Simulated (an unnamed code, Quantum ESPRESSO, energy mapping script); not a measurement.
## MnO2: do two plane-wave codes agree on exchange?

The same magnetic orders of MnO2 were run in two programs at one level. How far do energies, moments and couplings agree?

Calculated with Quantum ESPRESSO 7.5; PBE with U = 3.6 eV on Mn d, ortho-atomic projectors; plane waves, U on orthogonalised atomic orbitals unless named otherwise, collinear spin, no spin–orbit coupling.

### Step 1. Set-up

The structure is trigonal, space group P-3m1 (No. 164). Conventional cell: a = 2.857 Å, b = 2.857 Å, c = 4.601 Å, α = 90.00°, β = 90.00°, γ = 120.00°. Nearest to Mn lie 6 O at 1.90 Å. Nearest to O lie 3 Mn at 1.90 Å. Farther neighbours and most contacts between anions are not listed.

The cell comes from a database of computed structures, and need not be the one that the compound takes in experiment.

### Step 2. The lowest order in Quantum ESPRESSO

The potential files are PseudoDojo's for PBE; pw.x takes the functional from them.

pw.in

```
&control
  calculation = 'scf'
  prefix = 'pw'
  outdir = './tmp/'
  pseudo_dir = './pseudo/'
  verbosity = 'low'
/
&system
  ibrav = 0
  nat = 6
  ntyp = 2
  ecutwfc = 84.0001
  ecutrho = 336
  nbnd = 44
  occupations = 'smearing'
  smearing = 'fd'
  degauss = 0.00367493
  nspin = 2
  starting_magnetization(1) = 0.3000
/
&electrons
  conv_thr = 1.5e-08
  electron_maxstep = 120
  mixing_beta = 0.3
  mixing_mode = 'plain'
/
ATOMIC_SPECIES
  Mn 54.9380 Mn.upf
  O 15.9990 O.upf
CELL_PARAMETERS angstrom
  -2.85657818 0.00000000 0.00000000
  0.00000000 4.94773854 0.00000000
  1.42828909 -2.47386927 -4.60137406
ATOMIC_POSITIONS crystal
  Mn 0.75000000 0.75000000 0.50000000
  Mn 0.25000000 0.25000000 0.50000000
  O 0.35314628 0.01981295 0.70629257
  O 0.85314629 0.51981295 0.70629257
  O 0.64685372 0.98018705 0.29370743
  O 0.14685371 0.48018705 0.29370743
K_POINTS automatic
  8 5 8 0 0 0
HUBBARD {ortho-atomic}
U Mn-3d 3.6
```

Command:

```console
> OMP_NUM_THREADS=1 mpirun -n 8 pw.x -nk 8 -in pw.in > pw.out
```

Numbers of over 12 decimals in the logs are rounded to 6 here.

The log of the run:

```text
Program PWSCF v.7.5 starts
[...]
Message from routine set_cutoff:
     ecutrho < 4*ecutwfc, are you sure?
[...]
unit-cell volume          =     438.8711 (a.u.)^3
     number of atoms/cell      =            6
[...]
number of electrons       =        54.00
     number of Kohn-Sham states=           44
[...]
xc contribution           =    -106.46593367 Ry
     ewald contribution        =    -299.79950757 Ry
     Hubbard energy            =       0.32221357 Ry
     total magnetization       =     6.00 Bohr mag/cell
     absolute magnetization    =     6.92 Bohr mag/cell
     convergence has been achieved in  13 iterations
=------------------------------------------------------------------------------=
   JOB DONE.
=------------------------------------------------------------------------------=
[key lines of the parts left out:]
!    total energy              =    -567.72332358 Ry
the Fermi energy is     8.3281 ev
```

### Step 3. The same order in the unnamed code

The unnamed code runs on the same PseudoDojo potentials. Its orders start from carried occupation matrices.

input.yaml

```yaml
crystal:
  lattice:
    - [-2.85657818, 0.0, 0.0]
    - [0.0, 4.947738544, 0.0]
    - [1.42828909, -2.473869272, -4.601374059]
  atoms:
    - { symbol: Mn, position: [0.75, 0.75, 0.5], spin: 4.5 }
    - { symbol: Mn, position: [0.25, 0.25, 0.5], spin: 4.5 }
    - { symbol: O, position: [0.353146284, 0.019812952, 0.70629257] }
    - { symbol: O, position: [0.853146285, 0.519812952, 0.70629257] }
    - { symbol: O, position: [0.646853716, 0.980187048, 0.29370743] }
    - { symbol: O, position: [0.146853715, 0.480187048, 0.29370743] }
magnetization:
  spin_polarized: true
kpoints:
  mp_grid: { grid: [8, 5, 8] }
hamiltonian:
  xc: pbe
  hubbard:
    sites:
      - { species: Mn, l: d, u_eff: 3.6 }
      - { site: 0, l: d, u_eff: 3.6, starting_ns: [{ spin: up, occupation_matrix: mn1_major }, { spin: down, occupation_matrix: mn1_minor }] }
      - { site: 1, l: d, u_eff: 3.6, starting_ns: [{ spin: up, occupation_matrix: mn1_major }, { spin: down, occupation_matrix: mn1_minor }] }
    projectors: ortho-atomic
    occupation_matrices:
      mn1_major:
        matrix:
          - [0.991, 0.0, 0.0, 0.0, 0.0]
          - [0.0, 0.737, 0.0, 0.0, -0.216]
          - [0.0, 0.0, 0.737, -0.216, 0.0]
          - [0.0, 0.0, -0.216, 0.811, 0.0]
          - [0.0, -0.216, 0.0, 0.0, 0.811]
      mn1_minor:
        matrix:
          - [0.097, 0.0, 0.0, 0.0, 0.0]
          - [0.0, 0.216, 0.0, 0.0, 0.104]
          - [0.0, 0.0, 0.216, 0.104, 0.0]
          - [0.0, 0.0, 0.104, 0.199, 0.0]
          - [0.0, 0.104, 0.0, 0.0, 0.199]
  pseudopotentials: { kind: nc, accuracy: standard }
scf:
  occupations: { method: fermi_dirac, width: 0.05 }
output:
  eigenvalues: true
basis:
  ecutwfc: 1142.88
```

Command:

```console
> dft run input.yaml --threads 8 --pin off --max-ram 14336MiB --backend cpu --events-out ev --progress --plain --runs-dir out
```

The log of the run:

```text
Warning: basis.ecutwfc = 1142.88 eV is below the records' recommended 1306.14654 eV, and the density's cutoff is lower with it unless basis.ecutrho_ratio is high enough to keep the records' density cutoff: compare with a run at a higher cutoff
Engine: dft, aarch64-unknown-linux-gnu
Pseudopotentials: kind: nc
[...]
k-point 0 ↑: bands = [... 23 lower, 5.2567, 5.7817, 6.3756, 6.6042, 6.7380, 6.7380, 7.0344, 9.8544, ... 7 higher]
  k-point 1 ↑: bands = [... 23 lower, 5.2423, 5.7771, 6.3206, 6.4589, 6.7317, 6.7317, 7.0616, 9.8542, ... 7 higher]
  k-point 2 ↑: bands = [... 23 lower, 5.2076, 5.7644, 6.1412, 6.1908, 6.7163, 6.7163, 7.0915, 9.8499, ... 7 higher]
  k-point 92 ↓: bands = [... 23 lower, 6.1939, 10.4106, 10.4116, 10.9521, 10.9575, 11.2284, 11.2356, 12.1108, ... 7 higher]
Occupation matrices written to <dir>
[key lines of the parts left out:]
SCF converged after 13 iterations
Magnetization: 6.0000 μB (30.0000 up, 24.0000 down)
Free energy (F): -7724.261506 eV
Fermi energy:    8.328711 eV
```

Wall time 19 s (8 threads); peak memory 1.8 GiB; 2.5 min of CPU time.

### Step 4. Side by side

Energies from the parallel order of the same cell, in meV a magnetic atom:

| order | QE | unnamed code | difference | largest moment, QE (μB) | largest moment, the unnamed code (μB) |
| --- | --- | --- | --- | --- | --- |
| compensated +− in cell A | 48.37 | 48.37 | 0.00 | 2.68 | 2.68 |
| compensated +− in cell B | 48.70 | 48.70 | 0.00 | 2.68 | 2.68 |
| uncompensated ++− in cell C | 38.95 | 38.95 | 0.00 | 2.71 | 2.71 |
| compensated +− in cell D | 1.11 | 1.11 | 0.00 | 2.77 | 2.77 |

Couplings fitted to these energies (E = −Σ J e·e over ordered pairs):

| pair | distance (Å) | J, QE (meV) | J, the unnamed code (meV) |
| --- | --- | --- | --- |
| Mn–Mn | 2.86 | 4.82 | 4.82 |
| Mn–Mn | 4.60 | 0.158 | 0.158 |
| Mn–Mn | 4.95 | 1.21 | 1.21 |

These orders cannot tell some unfitted shells from fitted ones: the value at 2.86 Å holds J(2.86) + J(5.71) − J(7.34) + 2 J(7.56), the value at 4.60 Å holds J(4.60) + 6 J(7.34) and the value at 4.95 Å holds J(4.95) − J(5.71) + J(7.34); other unfitted shells add to the values wholly or in part.

Adding the shell at 5.42 Å gives 4.8, 0.0083, 1.2 and 0.045 meV and a mean-field temperature of 283 K, an exact solve that tests nothing.

### Step 5. Outcome

| Quantity | Value |
| --- | --- |
| largest difference in energy | 2.0e-4 meV |
| scale of the energies | 48.7 meV |
| CPU time of the finished orders, the unnamed code | 10 min |

The programs differ by 0.00 meV at most, 4.1e-4 % of the largest energy, and rank the opposed orders alike. The lowest order is parallel in both. With one set of potentials what remains is cutoff, convergence and implementation. Moments are counted in each program's own spheres or projectors. The fits miss the energies by up to 0.48 and 0.48 meV, so couplings that add less than that to an energy are not resolved.

[Logs and program files are shortened in this print: banners, set-up blocks, solver, clock and traceback lines can be left out without a mark of their own.]

[Logs are printed without paths, hosts, clocks, repeated set-up lines and the standing remarks that a program may print on its own settings, such as how far it seeks lower states.]

[Hosts, paths, dates, database ids (printed as entryN), source tags and the programs' standing remarks are cut or masked in the printed files.]

[Where a cell is said to come from a database of computed structures, the database is the Materials Project.]
